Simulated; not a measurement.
# HgSe: what the settings do to the optical spectrum

Settings are changed, step by step, from a base run on HgSe.

Method: DFT, PBE, plane-wave PAW, default files, scalar-relativistic, independent-particle optical response without local fields.

### Step 1. The starting structure

The structure is cubic, space group F-43m (No. 216). Conventional cell: a = 6.078 Å, b = 6.078 Å, c = 6.078 Å, α = 90.00°, β = 90.00°, γ = 90.00°. Nearest to Hg lie 4 Se at 2.63 Å. Nearest to Se lie 4 Hg at 2.63 Å. Farther neighbours and most contacts between anions are not listed.

### Step 2. Spectrum

With the density converged, the vertical transitions are summed over the zone.

The input, input.yaml:

```yaml
crystal:
  lattice:
    - [0.0, 3.039, 3.039]
    - [3.039, 0.0, 3.039]
    - [3.039, 3.039, 0.0]
  atoms:
    - { symbol: Hg, position: [0.0, 0.0, 0.0] }
    - { symbol: Se, position: [0.75, 0.75, 0.75] }
kpoints:
  mp_grid: { grid: [8, 8, 8] }
scf:
  occupations: { method: fermi_dirac, width: 0.1 }
hamiltonian:
  xc: pbe
  pseudopotentials: { kind: paw }
output:
  optics:
    e_range: [0, 30]
    de: 0.05
    sigma: 0.1
    drude_damping: 0.1
    nscf_kmesh: { grid: [11, 11, 11] }
    bands: auto
```

Run with:

```
$ dft run input.yaml --threads 2 --pin off --max-ram 5120MiB --backend cpu --events-out ev --progress --plain --runs-dir out
```

Numbers of over 12 decimals in the logs are rounded to 6 here.

Log:

```text
[...]
Crystal: 2 atoms, lattice volume = 56.133 Å³
Basis set: ecut = 420 eV, 1067 PW (Γ)
Bands: 22, of which v1, the nominal top of the filled ones, is band 18 counted from 1 (17 counted from 0)
[...]
Space group: F-43m (ITA 216), of the structure as read, at distance tolerance 3.8e-5 Å
k-points: 29 of 512 (time reversal used)
[...]
preconditioner: auto → none  [insulator: Δε(μ)=0.614 eV  Ē_g=11.329 eV  σ=0.100 eV  W_gap=0.85  n_scr=14 (ndim 8)  ℏωp=21.0 eV  f_vac=0.193  D(μ)=0.05/eV (n_scr^D=0)  ε∞_Penn≈4.4]
[...]
SCF 1 converged in 8 iterations: F = -19282.889407 eV  dr2 = 1.12e-12
[...]
SCF converged after 8 iterations
Free energy (F): -19282.889407 eV
[...]
Fermi energy:    9.087181 eV
[...]
(head of the table of spectra)
# intraband_term = drude
# n_periodic_directions = 3
# eps1_interband_at_0(xx yy zz xy xz yz) = 18.688383 18.688383 18.688383 0.000000 -0.000000 0.000000
# eps1_interband_at_0_completed(xx yy zz) = 18.705989 18.705989 18.705989
# k_sum = mesh_cells
# eps2_relative_error = 0.0007
# drude_weight_relative_error = 0.0021
# eps1_interband_at_0_relative_error = 0.0037
# f_sum_interband_n_eff(xx yy zz) = 25.067361 25.067361 25.067361
# f_sum_interband_n_eff_momentum_only(xx yy zz) = 15.295194 15.295194 15.295194
# fermi_ev = 9.104722
# fermi_mp_grid = 11 11 11
# fermi_mp_shift = 0 0 0
# occupation_method = fermi_dirac
# smearing_width_ev = 1e-1
# drude_damping_ev = 1e-1
# drude_plasma_energy_squared_ev2(xx yy zz xy xz yz) = 0.364337 0.364337 0.364337 -0.000000 0.000000 -0.000000
# drude_plasma_energy_ev(xx yy zz) = 0.603604 0.603604 0.603604
# f_sum_intraband_n_eff(xx yy zz) = 0.014832 0.014832 0.014832
# f_sum_n_eff(xx yy zz) = 25.082194 25.082194 25.082194 of n_electrons = 36.000000
```

Run time: 5.1 min. Hardware: 2 threads of Arm Neoverse N1, shared host; peak memory 1.2 GiB.

This step gave:

```
main peak of the optical conductivity above 1 eV, first axis : 6.679 eV
centre of weight of the strongest loss peak in the window    : 14.69 eV
Drude plasma energy, first axis                              : 0.6036 eV
bands summed                                                 : 82
spectra valid up to                                          : 56.6349 eV
program's estimate of the k-sum error in Im epsilon          : 0.07 %
electrons in the f-sum                                       : 25.08
```

The Im ε, any direction has structure finer than the step of the table below, so its rows give means over 1 eV, whole bins alone (the curve runs from 0.3 to 30 eV). Peaks (eV: height): 2.1: 11.2, 5.1: 11.5, 6.7: 10.2.

Im ε, any direction against photon energy; means over each step:

```tsv
photon energy (eV)	Im ε, any direction
1	5.38
2	8.67
3	6.79
4	5.13
5	8.26
6	5.57
7	7.40
8	4.15
9	2.73
10	2.06
11	1.35
12	1.22
13	1.30
14	0.822
15	0.702
16	0.744
17	0.498
18	0.840
19	0.911
20	0.628
21	0.599
22	0.499
23	0.500
24	0.432
25	0.475
26	0.522
27	0.443
28	0.489
29	0.468
```

### Step 3. Settings drawn wide

A setting or two is moved away from the usual value to see whether the spectrum cares.

Changes to input.yaml since step 2:

```diff
@@ -11,3 +11,3 @@
 scf:
-  occupations: { method: fermi_dirac, width: 0.1 }
+  occupations: { method: tetrahedron_uncorrected }
 hamiltonian:
```

Log:

```text
Engine: dft, aarch64-unknown-linux-gnu
Pseudopotentials: kind: paw
Pseudopotential: Hg, paw, valence charge 20, recommended cutoff 420 eV (normal), Hg.paw
Pseudopotential: Se, paw, valence charge 16, recommended cutoff 420 eV (normal), Se.paw
Functional definition: PBE
  parameter kappa = 0.804
  parameter beta = 0.066725
  exchange = pbe_x(kappa = kappa, mu = beta*pi^2/3)
  correlation = pbe_c(beta = beta)
Crystal: 2 atoms, lattice volume = 56.133 Å³
Basis set: ecut = 420 eV, 1067 PW (Γ)
Bands: 22, of which v1, the nominal top of the filled ones, is band 18 counted from 1 (17 counted from 0)
Symmetry: 24 space group operations
[... 1 set-up line left out ...]
k-points: 29 of 512 (time reversal used)
Non-local potential: Hg, projectors of the file, l = 0: 3, l = 1: 2, l = 2: 2, l = 3: 1
Non-local potential: Se, projectors of the file, l = 0: 2, l = 1: 2, l = 2: 3, l = 3: 1
PAW form: soft (Blöchl's): semilocal exchange-correlation on the pseudo side does not see the compensation charge
PAW one-centre angular grid: Hg, 590 points (default); XC on 64 Gauss nodes
PAW one-centre angular grid: Se, 590 points (default); XC on 64 Gauss nodes
Initial density: superposition of atomic densities (neutral atoms: chi_scale 0, normalization atom), corrected by the library's trained network
Initial wavefunctions: pseudopotential atomic-orbital guess
Functional: x = pbe(κ = 0.804, μ = 0.219515), c = pbe(β = 0.066725)
SCF iter   1: F=—  HF=-19282.887350 eV  |F-HF|=—  |Δ(HF+E_count)|=         —  Δρ=1.24e-3  dr2=1.52e-3  ethr=1.77e-3  ⟨swp⟩=6.0  Hψ=2824  notcnv=0
preconditioner: auto → none  [metal: no gap  n_scr=14 (ndim 8)  ℏωp=21.0 eV  f_vac=0.193  sad-step TF]
SCF iter   2: F=—  HF=-19282.888081 eV  |F-HF|=—  |Δ(HF+E_count)|=   7.30e-4  Δρ=7.53e-4  dr2=5.86e-4  ethr=4.22e-6  ⟨swp⟩=2.2  Hψ=1254  notcnv=0
SCF iter   3: F=—  HF=-19282.888185 eV  |F-HF|=—  |Δ(HF+E_count)|=   1.04e-4  Δρ=3.53e-4  dr2=5.55e-5  ethr=1.63e-6  ⟨swp⟩=2.3  Hψ=1024  notcnv=0
SCF iter   4: F=—  HF=-19282.888181 eV  |F-HF|=—  |Δ(HF+E_count)|=   4.12e-6  Δρ=1.12e-4  dr2=6.70e-6  ethr=1.54e-7  ⟨swp⟩=2.6  Hψ=1265  notcnv=0
SCF iter   5: F=—  HF=-19282.888187 eV  |F-HF|=—  |Δ(HF+E_count)|=   6.12e-6  Δρ=4.76e-5  dr2=1.67e-6  ethr=1.86e-8  ⟨swp⟩=2.9  Hψ=1089  notcnv=0
SCF iter   6: F=—  HF=-19282.888185 eV  |F-HF|=—  |Δ(HF+E_count)|=   1.73e-6  Δρ=5.94e-6  dr2=1.11e-8  ethr=4.65e-9  ⟨swp⟩=2.9  Hψ=1056  notcnv=0
SCF iter   7: F=—  HF=-19282.888185 eV  |F-HF|=—  |Δ(HF+E_count)|=   1.10e-8  Δρ=1.24e-6  dr2=7.93e-10  ethr=3.07e-11  ⟨swp⟩=3.0  Hψ=1306  notcnv=0
SCF iter   8: F=—  HF=-19282.888185 eV  |F-HF|=—  |Δ(HF+E_count)|=   1.38e-9  Δρ=5.97e-7  dr2=1.14e-10  ethr=2.20e-12  ⟨swp⟩=3.1  Hψ=1266  notcnv=0
SCF iter   9: F=-19282.888185 eV  HF=-19282.888185 eV  |F-HF|=0.00e0  |Δ(HF+E_count)|=  4.00e-11  Δρ=2.90e-8  dr2=2.33e-13  ethr=1.00e-12  ⟨swp⟩=2.0  Hψ=1843  notcnv=0
SCF 1 converged in 9 iterations: F = -19282.888185 eV  dr2 = 2.33e-13
[...]
NSCF: frozen V_eff on 56 k-points
WARN: output.optics: the band pass at 78 bands failed: optics analysis refused: output.optics: at fractional k = (0.000000, 0.000000, 0.000000) (k-point 0, solve channel 0) the direct gap between bands 17 and 18 (all counted from 0) is 1.794e-13 eV. It must reach both output.optics.direct_gap_floor, 1.000e-3 eV, and the eigensolver's uncertainty on these two levels, 6.379e-8 eV. The gap is under the eigensolver's unc [...]
NSCF: frozen V_eff on 56 k-points
WARN: output.optics: not made: optics analysis refused: output.optics: at fractional k = (0.000000, 0.000000, 0.000000) (k-point 0, solve channel 0) the direct gap between bands 17 and 18 (all counted from 0) is 4.263e-14 eV. It must reach both output.optics.direct_gap_floor, 1.000e-3 eV, and the eigensolver's uncertainty on these two levels, 1.153e-6 eV. The gap is under the eigensolver's uncertainty, and their sum  [...]
SCF converged after 9 iterations
Free energy (F): -19282.888185 eV
Harris-Foulkes:  -19282.888185 eV  (|F-HF|=0.00e0)
Internal energy: -19282.888185 eV  (E = F + TS)
E sigma→0 (E₀):  -19282.888185 eV
Fermi energy:    8.899911 eV
--- Per-component energies (eV) ---
  E_band       = -869.488444
  E_kinetic    = 722.436008
  E_local      = -5776.248484  (includes V_loc(G=0)·N_el)
  E_nonlocal   = -522.621883
  E_hartree    = 2644.575073
  E_xc         = -324.611041
  E_vxc        = -360.479036  (∫ρ·V_xc dr)
  E_paw        = -11855.651935  (= ΣΔE_a)
  E_vpaw       = -221.725549  (= ΣTr[D̂ρ^β])
  E_aug_tail   = 0.000345  (compensation charges beyond the density's cutoff)
  E_ewald      = -4170.766268
  E_smearing   = -0.000000  (= −TS)
  E_closure    = 0.000000  (closes the sum)
  Σ components = -19282.888185   (vs F -19282.888185, Δ=0.00e0)
--- Band table (eV; the first three rows and the last of 29) ---
  k-point 0: bands = [... 14 lower, 2.4679, 7.9698, 8.8999, 8.8999, 8.8999, 14.3974, 14.3974, 14.3974]
  k-point 1: bands = [... 14 lower, 2.4655, 7.0544, 8.7405, 8.7405, 9.5189, 14.0577, 14.6145, 14.6145]
  k-point 2: bands = [... 14 lower, 2.4709, 5.6480, 8.3843, 8.3843, 9.9766, 14.2648, 15.0017, 15.0017]
  k-point 28: bands = [... 14 lower, 3.0890, 3.5974, 6.1498, 6.4751, 12.5290, 14.0355, 14.9956, 16.3687]
Error: optics analysis refused: output.optics: at fractional k = (0.000000, 0.000000, 0.000000) (k-point 0, solve channel 0) the direct gap between bands 17 and 18 (all counted from 0) is 4.263e-14 eV. It must reach both output.optics.direct_gap_floor, 1.000e-3 eV, and the eigensolver's uncertainty on these two levels, 1.153e-6 eV. The gap is under the eigensolver's uncertainty, and their sum is under the floor. If t [...]
```

Run time: 31 s. Hardware: 2 threads; peak memory 0.4 GiB.

The run stopped after its SCF cycle had converged; no result of it is taken.

The program's message: “Error: optics analysis refused: output.optics: at fractional k = (0.000000, 0.000000, 0.000000) (k-point 0, solve channel 0) the direct gap between bands 17 and 18 (all counted from 0) is 4.263e-14 eV …”

### Step 4. Outcome

* main peak of the optical conductivity above 1 eV, first axis: 6.68 eV
* Drude plasma energy, first axis: 0.604 eV
* centre of weight of the strongest loss peak in the window, first axis: 14.7 eV

**Reading.** Along x the bare Drude plasma energy is 0.6 eV; Re ε first rises through zero at 0.11 eV, far lower, because interband transitions screen the carriers. Im ε is 19 there, so the loss peak at that energy is weak. In the base run ε includes the program's bounded estimate of what the bands above those summed add. The carriers' damping of 0.1 eV is typed, not computed; at 0.8 eV the carriers give 1 % of Im ε along the first axis; the rest comes from the sum over bands, which at low energy also holds close bands and the noise of the mesh. Spin-orbit coupling is left out although heavy atoms are present. Bands touch or overlap by little at this level, so the carriers are few and their weight hangs on smearing, mesh and functional. The Fermi-Dirac width of 0.1 eV acts as an electron temperature of 1200 K in the carriers' term. Besides steps told in other documents, this task had 1 step that the program refused or didn't finish; those not told in a step above aren't shown.

[Logs are printed without paths, hosts, clocks, repeated set-up lines and the standing remarks that a program may print on its own settings, such as how far it seeks lower states.]

[Hosts, paths, dates, database ids (printed as entryN), source tags and the programs' standing remarks are cut or masked in the printed files.]
